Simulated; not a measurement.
# A convergence test on InSe (R3m): k mesh of the hybrid

How far can the k mesh of the hybrid be lowered for the gap of InSe (R3m)?

Calculated with the unnamed code; DFT, HSE06, plane waves, PAW.

The database entry behind the starting cell differs from later determinations by our own check (c about 1.5 % long), so it need not match the best structure at ambient conditions.

**1. The structure**

It takes space group R3m (No. 160, trigonal). Conventional cell: a = 4.000 Å, b = 4.000 Å, c = 25.320 Å, α = 90.00°, β = 90.00°, γ = 120.00°. Nearest to In lie 3 Se at 2.64 Å and 1 In at 2.82 Å. In has 3 Se at 2.63 Å and 1 In at 2.82 Å nearest. Nearest to Se lie 3 In at 2.64 Å. Nearest to Se lie 3 In at 2.63 Å. Farther neighbours and most contacts between anions are not listed.

The cell and positions come from the Crystallography Open Database and are kept as given unless a step says otherwise. The default PAW set here is soft_2. Its files were made with PBE.

**2. k mesh of the hybrid: 2×2×2**

The input, input.yaml:

```yaml
crystal:
  lattice:
    - [2.0, 1.1547005384, 8.44]
    - [-2.0, 1.1547005384, 8.44]
    - [0.0, -2.3094010768, 8.44]
  atoms:
    - { symbol: In, position: [0.0, 0.0, 0.0] }
    - { symbol: In, position: [0.1114, 0.1114, 0.1114] }
    - { symbol: Se, position: [0.6165, 0.6165, 0.6165] }
    - { symbol: Se, position: [0.8281, 0.8281, 0.8281] }
kpoints:
  mp_grid: { grid: [2, 2, 2] }
  band_path:
    path:
      - [0.0, 0.0, 0.0]
      - [-0.5, -0.5, -0.5]
      - [-0.5, -0.17914517, -0.82085483]
      - [-0.17914517, 0.17914517, -0.5]
      - [0.0, 0.0, -0.5]
      - [0.0, 0.33957259, -0.33957259]
      - [-0.33957259, 0.0, -0.66042741]
      - [-0.5, 0.0, -0.5]
    npoints: 1
hamiltonian:
  xc: hse06
scf:
  occupations: { method: fixed }
  n_extra_bands: 5
output:
  eigenvalues: true
```

Started as:

```
$ dft run input.yaml --threads 3 --pin off --max-ram 92160MiB --backend cuda --events-out ev --progress --plain --runs-dir out --devices 1 --max-vram 13GiB
```

Numbers of over 12 decimals in the logs are rounded to 6 here.

What it wrote:

```text
basis.fft_grid_basis auto: the FFT boxes are laid along the combinations [[1, 0, -1], [0, 1, -1], [0, 0, 1]] of the cell's own vectors, 4.000, 4.000 and 8.750 Å long. The dense box has 27×27×60 points. Along the cell's own vectors, as sized, it would have 60×60×60, 4.94 times as many. Of the 6 symmetry operations that the crystal satisfies within crystal.symmetry.tolerance (time reversal apart; of a slab, those that  [...]
scf.n_extra_bands = 5 over 29 filled bands (N_el = 58.0): the run solves 34 bands
exact exchange: scf.exx.singularity resolves to wigner_seitz, which cuts the screened interaction at the faces of the exchange supercell's Wigner-Seitz cell, so that each pair interacts once, at the shortest of its separations (the periodic images that this leaves out come, for a point-like exchange hole, to about 0.051 eV on a filled level). The cut falls within the interaction's reach, and what an exchange supercel [...]
GPUs: using 1 of 1 available (devices: 1).
Engine: dft, x86_64-unknown-linux-gnu
Pseudopotentials: kind: paw
Pseudopotential: In, paw, valence charge 13, recommended cutoff 420 eV (normal), In.paw
Pseudopotential: Se, paw, valence charge 16, recommended cutoff 420 eV (normal), Se.paw
Functional definition: HSE06
  parameter a = 0.25
  parameter omega = 0.11/bohr
  exchange = pbe_x - a*pbe_x_sr(omega) + a*exact_x_sr(omega)
  correlation = pbe_c
davidson cushion auto → on  (no smearing: the cushion is to keep the highest requested band from converging to the state above it; pin scf.eigensolver.cushion to override)
concurrent solve slots: 2 of 3 are kept, ahead of what memory takes: no pass of the eigensolver takes more rounds on 2
device memory: the entry about to start is reckoned to put 1.1 GiB on a device that reports 26.9 GiB free (of which the cap on the GPU budget leaves the run 13.0 GiB)
GPU FFT provider: cuFFT
GPU libraries: cuBLAS 13.8.2, cuFFT 12.4.0, cuSOLVER 12.3.4
Crystal: 4 atoms, lattice volume = 116.948 Å³
Basis set: ecut = 420 eV, 2309 PW (Γ), FFT grids on a1−a3, a2−a3, a3
Bands: 34, of which v1, the nominal top of the filled ones, is band 29 counted from 1 (28 counted from 0)
Symmetry: 6 space group operations
Space group: R3m (ITA 160), of the structure as read, at distance tolerance 4.9e-5 Å
k-points: 4 of 8
Non-local potential: In, projectors of the file, l = 0: 2, l = 1: 2, l = 2: 2, l = 3: 2
Non-local potential: Se, projectors of the file, l = 0: 2, l = 1: 2, l = 2: 3, l = 3: 1
PAW form: soft (Blöchl's): semilocal exchange-correlation on the pseudo side does not see the compensation charge
PAW frozen core: In, regenerated for the run's functional, and the local potential with it (the file was generated under x = pbe(κ = 0.804, μ = 0.219515), c = pbe(β = 0.066725))
PAW frozen core: Se, regenerated for the run's functional, and the local potential with it (the file was generated under x = pbe(κ = 0.804, μ = 0.219515), c = pbe(β = 0.066725))
PAW one-centre angular grid: In, 590 points (default); XC on 64 Gauss nodes
PAW one-centre angular grid: Se, 590 points (default); XC on 64 Gauss nodes
Initial density: superposition of atomic densities (neutral atoms: chi_scale 0, normalization atom), corrected by the library's trained network
Initial wavefunctions: pseudopotential atomic-orbital guess
GPU buffer pool allocated for 43740 grid points (all kernels)
GPU transforms: local potential and band sums: pruned to the plane-wave sphere, on 27×27×60
Functional: x = pbe(κ = 0.804, μ = 0.219515), c = pbe(β = 0.066725), warm-up for x = pbe(κ = 0.804, μ = 0.219515) + 0.25 (exact − pbe) at short range (hse, ω = 0.207870 Å⁻¹), c = pbe(β = 0.066725); HSE06 as pw.x's `hse` composes it (authors' and Libxc's form: `xc: wpbeh`)
SCF iter   1: F=—  HF=-22134.566788 eV  |F-HF|=—  |Δ(HF+E_count)|=         —  Δρ=7.92e-3  dr2=7.62e-2  ethr=1.77e-3  ⟨swp⟩=6.2  Hψ=565  notcnv=0
[...]
SCF iter   2: F=—  HF=-22145.655341 eV  |F-HF|=—  |Δ(HF+E_count)|=   1.16e-2  Δρ=2.60e-3  dr2=2.27e-2  ethr=2.25e-8  ⟨swp⟩=8.5  Hψ=789  notcnv=0
[...]
SCF iter   4: F=—  HF=-22145.666570 eV  |F-HF|=—  |Δ(HF+E_count)|=   1.44e-2  Δρ=1.27e-3  dr2=3.16e-3  ethr=2.25e-8  ⟨swp⟩=7.0  Hψ=683  notcnv=0  defer=1
SCF iter   5: F=—  HF=-22145.666148 eV  |F-HF|=—  |Δ(HF+E_count)|=   4.22e-4  Δρ=7.78e-4  dr2=1.05e-3  ethr=2.25e-8  ⟨swp⟩=5.5  Hψ=510  notcnv=0
SCF iter   6: F=—  HF=-22145.665901 eV  |F-HF|=—  |Δ(HF+E_count)|=   2.47e-4  Δρ=2.55e-4  dr2=1.37e-4  ethr=2.25e-8  ⟨swp⟩=5.2  Hψ=560  notcnv=0  defer=1
SCF iter   7: F=—  HF=-22145.666219 eV  |F-HF|=—  |Δ(HF+E_count)|=   3.18e-4  Δρ=1.52e-4  dr2=4.85e-5  ethr=2.25e-8  ⟨swp⟩=5.0  Hψ=478  notcnv=0
SCF iter   8: F=-22145.666207 eV  HF=-22145.666208 eV  |F-HF|=8.21e-7  |Δ(HF+E_count)|=   1.12e-5  Δρ=2.57e-5  dr2=3.88e-6  ethr=2.25e-8  ⟨swp⟩=4.0  Hψ=394  notcnv=0
SCF 2 stopped early in 8 iterations: F = -22145.666207 eV  dr2 = 3.88e-6
hybrid outer 1: dexx = +1.688e-2 eV, tail = 9.06e-5 eV
GPU FFT provider: cuFFT
GPU libraries: cuBLAS 13.8.2, cuFFT 12.4.0, cuSOLVER 12.3.4
GPU buffer pool allocated for 43740 grid points (all kernels)
GPU transforms: local potential and band sums: pruned to the plane-wave sphere, on 27×27×60
Exchange kernel: α = 0.2500, screened, ω = 0.2079 Å⁻¹, Wigner–Seitz truncation, v(0) = 821.0529 eV·Å³, q-mesh 2×2×2, nearest image of the exchange supercell L = 8.00 Å, pair-density grid 24×24×60, without the augmentation charges, whose exchange is taken in its separable form by FFT convolution over the k-point mesh (the finest that the files' search goes to), smooth part of the exact exchange by density-matrix convolution in up to 707.5 MiB of GPU memory as planned if the GPU has room (build and FFT work areas not counted)
Frozen-core exchange: fock
SCF iter   1: F=—  HF=-22145.666243 eV  |F-HF|=—  |Δ(HF+E_count)|=         —  Δρ=6.11e-5  dr2=8.90e-6  ethr=7.81e-7  ⟨swp⟩=2.5  Hψ=302  notcnv=0
preconditioner: auto → none  [insulator: Δε(μ)=1.199 eV  Ē_g=15.237 eV  n_scr=30 (ndim 8)  ℏωp=21.2 eV  f_vac=0.098]
iter 2 solved again at ethr=7.46e-10 eV; its pass at ethr=1.41e-8 eV (dr2=4.33e-7 eV) is discarded
SCF iter   2: F=—  HF=-22145.666243 eV  |F-HF|=—  |Δ(HF+E_count)|=   3.92e-7  Δρ=2.63e-5  dr2=7.68e-7  ethr=7.46e-10  ⟨swp⟩=2.2  Hψ=793  notcnv=0
SCF iter   3: F=—  HF=-22145.666246 eV  |F-HF|=—  |Δ(HF+E_count)|=   2.54e-6  Δρ=1.64e-5  dr2=2.21e-7  ethr=7.46e-10  ⟨swp⟩=3.8  Hψ=428  notcnv=0
SCF iter   4: F=-22145.666246 eV  HF=-22145.666246 eV  |F-HF|=5.82e-11  |Δ(HF+E_count)|=   3.35e-8  Δρ=5.74e-6  dr2=2.48e-8  ethr=3.53e-10  ⟨swp⟩=3.0  Hψ=324  notcnv=0
SCF 3 converged in 4 iterations: F = -22145.666246 eV  dr2 = 2.48e-8
hybrid outer 2: dexx = +9.892e-7 eV, tail = 9.24e-8 eV, Δε = 2.21e-3 eV (about 1.14e-4 eV left of the loop's levels)
device memory: the entry about to start is reckoned to put 0.6 GiB on a device that reports 23.6 GiB free (of which the cap on the GPU budget leaves the run 13.0 GiB)
NSCF: frozen V_eff on 8 k-points
hybrid SCF converged: 2 outer / 12 inner (+7 warm-up), last move |dexx| = 9.89e-7 eV, tail = 9.24e-8 eV
Stability not checked: this state was not tested for a lower state beside it, because the functional holds exact exchange (a hybrid, or Hartree-Fock), whose exchange loop this test does not read (fock_operator; see scf.lower_state_search)
Free energy (F): -22145.666244 eV
Frozen-core exchange: fock
Harris-Foulkes:  -22145.666244 eV  (|F-HF|=5.82e-11)
Internal energy: -22145.666244 eV  (E = F + TS)
E sigma→0 (E₀):  -22145.666244 eV
Fermi energy:    7.001243 eV
--- Per-component energies (eV) ---
  E_band       = -1048.787800
  E_kinetic    = 725.741244
  E_local      = -7928.675233  (includes V_loc(G=0)·N_el)
  E_nonlocal   = -458.258068
  E_hartree    = 3662.879147
  E_xc         = -509.233459
  E_vxc        = -315.980196  (∫ρ·V_xc dr)
  E_exx        = -201.478595  (= α·E_x^exact, valence–valence)
  E_paw        = -12071.316801  (= ΣΔE_a)
  E_vpaw       = 5.587355  (= ΣTr[D̂ρ^β])
  E_aug_tail   = -0.001160  (compensation charges beyond the density's cutoff)
  E_ewald      = -5364.203816
  E_core_change = -1.119502  (= ΣΔE_core)
  E_smearing   = -0.000000  (= −TS)
  E_closure    = -0.000000  (closes the sum)
  Σ components = -22145.666244   (vs F -22145.666244, Δ=0.00e0)
--- Band table (eV) ---
  k-point 0: bands = [... 25 lower, 5.4374, 5.4374, 5.5360, 5.5360, 9.4907, 9.8854, 12.1522, 12.1522, ... 1 higher]
  k-point 1: bands = [... 25 lower, 4.3335, 4.3771, 4.4462, 5.1660, 8.7460, 9.6975, 11.3204, 11.6887, ... 1 higher]
  k-point 2: bands = [... 25 lower, 4.0526, 4.1619, 4.6435, 5.3398, 8.8153, 9.6005, 10.9584, 11.2877, ... 1 higher]
  k-point 3: bands = [... 25 lower, 5.3611, 5.6191, 5.6191, 7.0012, 8.2009, 9.9755, 12.0611, 12.0611, ... 1 higher]
```

The job ended after 26 s (1 × NVIDIA H100 80GB HBM3 (shared by 6 runs) with 3 threads of AMD EPYC 7R13 (Zen 3), shared host; peak memory 1.2 GiB; 11 s of CPU time).

In the SCF lines HF is the Harris–Foulkes energy and dr2 the Hartree energy of the density residual, in eV; the loop may stop once dr2 is under the threshold and the program's other checks hold. Hψ counts applications of the Hamiltonian.

Numbers from this step:

```
gap                     : 1.200 eV
valence top at          : T
conduction bottom at    : T
least direct gap        : 1.200 eV
exact-exchange fraction : 0.25
```

The gap is direct, at (-0.500, -0.500, -0.500).

**3. k mesh of the hybrid: 4×4×4**

input.yaml, as its differences from that of step 2:

```diff
@@ -11,3 +11,3 @@
 kpoints:
-  mp_grid: { grid: [2, 2, 2] }
+  mp_grid: { grid: [4, 4, 4] }
   band_path:
```

What it wrote:

```text
[...]
GPUs: using 1 of 1 available (devices: 1).
[...]
GPU FFT provider: cuFFT
GPU libraries: cuBLAS 13.8.2, cuFFT 12.4.0, cuSOLVER 12.3.4
Crystal: 4 atoms, lattice volume = 116.948 Å³
Basis set: ecut = 420 eV, 2309 PW (Γ), FFT grids on a1−a3, a2−a3, a3
Bands: 34, of which v1, the nominal top of the filled ones, is band 29 counted from 1 (28 counted from 0)
Symmetry: 6 space group operations
[...]
k-points: 13 of 64 (time reversal used)
[...]
Fermi energy:    6.872648 eV
[...]
--- Band table (eV; the first three rows and the last of 13) ---
  k-point 0: bands = [... 25 lower, 5.4224, 5.4224, 5.5209, 5.5209, 9.3239, 9.7482, 12.1149, 12.1149, ... 1 higher]
  k-point 1: bands = [... 25 lower, 4.6286, 4.7824, 4.9306, 5.7940, 9.5908, 9.8549, 11.6973, 11.9670, ... 1 higher]
  k-point 2: bands = [... 25 lower, 4.2761, 4.2931, 4.4073, 5.0859, 8.6823, 9.5948, 11.2506, 11.6105, ... 1 higher]
  k-point 12: bands = [... 25 lower, 5.3483, 5.6014, 5.6014, 6.8726, 8.0561, 9.8311, 12.0237, 12.0237, ... 1 higher]
[key lines of the parts left out:]
Free energy (F): -22146.860704 eV
```

Run time: 33 s. Hardware: 1 × NVIDIA H100 80GB HBM3 (shared by 6 runs) with 3 threads; peak memory 1.6 GiB.

Numbers from this step:

- gap: 1.183 eV
- valence top at: T
- conduction bottom at: T
- least direct gap: 1.183 eV

The gap is 1.183 eV, −0.016 eV from the run before at this level.

**4. k mesh of the hybrid: 6×6×6**

input.yaml, as its differences from that of step 3:

```diff
@@ -11,3 +11,3 @@
 kpoints:
-  mp_grid: { grid: [4, 4, 4] }
+  mp_grid: { grid: [6, 6, 6] }
   band_path:
@@ -30 +30,5 @@
   eigenvalues: true
+  write_density: true
+  write_potential: true
+  elf: true
+  volumetric_format: npy
```

What it wrote:

```text
[...]
GPUs: using 1 of 1 available (devices: 1).
[...]
GPU FFT provider: cuFFT
GPU libraries: cuBLAS 13.8.2, cuFFT 12.4.0, cuSOLVER 12.3.4
Crystal: 4 atoms, lattice volume = 116.948 Å³
Basis set: ecut = 420 eV, 2309 PW (Γ), FFT grids on a1−a2, a2, −a2+a3
Bands: 34, of which v1, the nominal top of the filled ones, is band 29 counted from 1 (28 counted from 0)
Symmetry: 6 space group operations
[...]
Fermi energy:    6.857548 eV
[...]
--- Band table (eV; the first three rows and the last of 32) ---
  k-point 0: bands = [... 25 lower, 5.4177, 5.4177, 5.5175, 5.5175, 9.3030, 9.7312, 12.1126, 12.1126, ... 1 higher]
  k-point 1: bands = [... 25 lower, 4.8230, 5.0691, 5.2135, 5.7359, 9.7995, 10.3703, 11.4249, 12.2243, ... 1 higher]
  k-point 2: bands = [... 25 lower, 4.5180, 4.5306, 4.6560, 5.5909, 9.0318, 9.6872, 11.3725, 11.8976, ... 1 higher]
  k-point 31: bands = [... 25 lower, 5.3440, 5.5975, 5.5975, 6.8575, 8.0387, 9.8135, 12.0216, 12.0216, ... 1 higher]
[key lines of the parts left out:]
Free energy (F): -22146.921961 eV
```

It took 71 s on 1 × NVIDIA H100 80GB HBM3 (shared by 6 runs) with 3 threads; peak memory 2.6 GiB.

This step gave:

```
gap                  : 1.181 eV
valence top at       : T
conduction bottom at : T
least direct gap     : 1.181 eV
```

The gap is 1.181 eV, −0.002 eV from the run before at this level.

**5. The series**

Differences are against the last row; a negative gap means that bands overlap, and a run with a band path holds that path's time. Times are wall times on 1 × NVIDIA H100 80GB HBM3 (shared by 6 runs) with 3 threads of AMD EPYC 7R13 (Zen 3), shared host. The host was busy with other work, so they are no guide to cost.

```
k mesh of the hybrid  gap (eV)  direct gap (eV)  gap error (eV)  energy error (meV/atom)  irreducible k  time
               2×2×2     1.200            1.200          +0.018                   +313.9              4  26 s
               4×4×4     1.183            1.183          +0.002                    +15.3             13  33 s
               6×6×6     1.181            1.181          +0.000                     +0.0             32  71 s
```

**6. What came out**

```json
{
 "2×2×2": "1.200 eV",
 "4×4×4": "1.183 eV",
 "6×6×6": "1.181 eV"
}
```

**Reading.** The gap holds to 0.02 eV from 2×2×2 on, the cheapest setting tried. At 2×2×2 the gap is off by +0.018 eV and the energy by +314 meV/atom. The gap is read over the mesh and added points near the edges, so meshes differ mainly through the density and, for a hybrid, the exchange operator.

[Paths, hosts, dates, memory and timing lines, banners, echoed tables and standing remarks are left out of the program output.]

[Logs are printed without paths, hosts, clocks, repeated set-up lines and the standing remarks that a program may print on its own settings, such as how far it seeks lower states.]

[Runs of the session that timed out or met a known fault of the program may be left out.]

[Cells called generated may have been cut or substituted from an entry of the Crystallography Open Database or the Materials Project.]

[Hosts, paths, dates, database ids (printed as entryN), source tags and the programs' standing remarks are cut or masked in the printed files.]
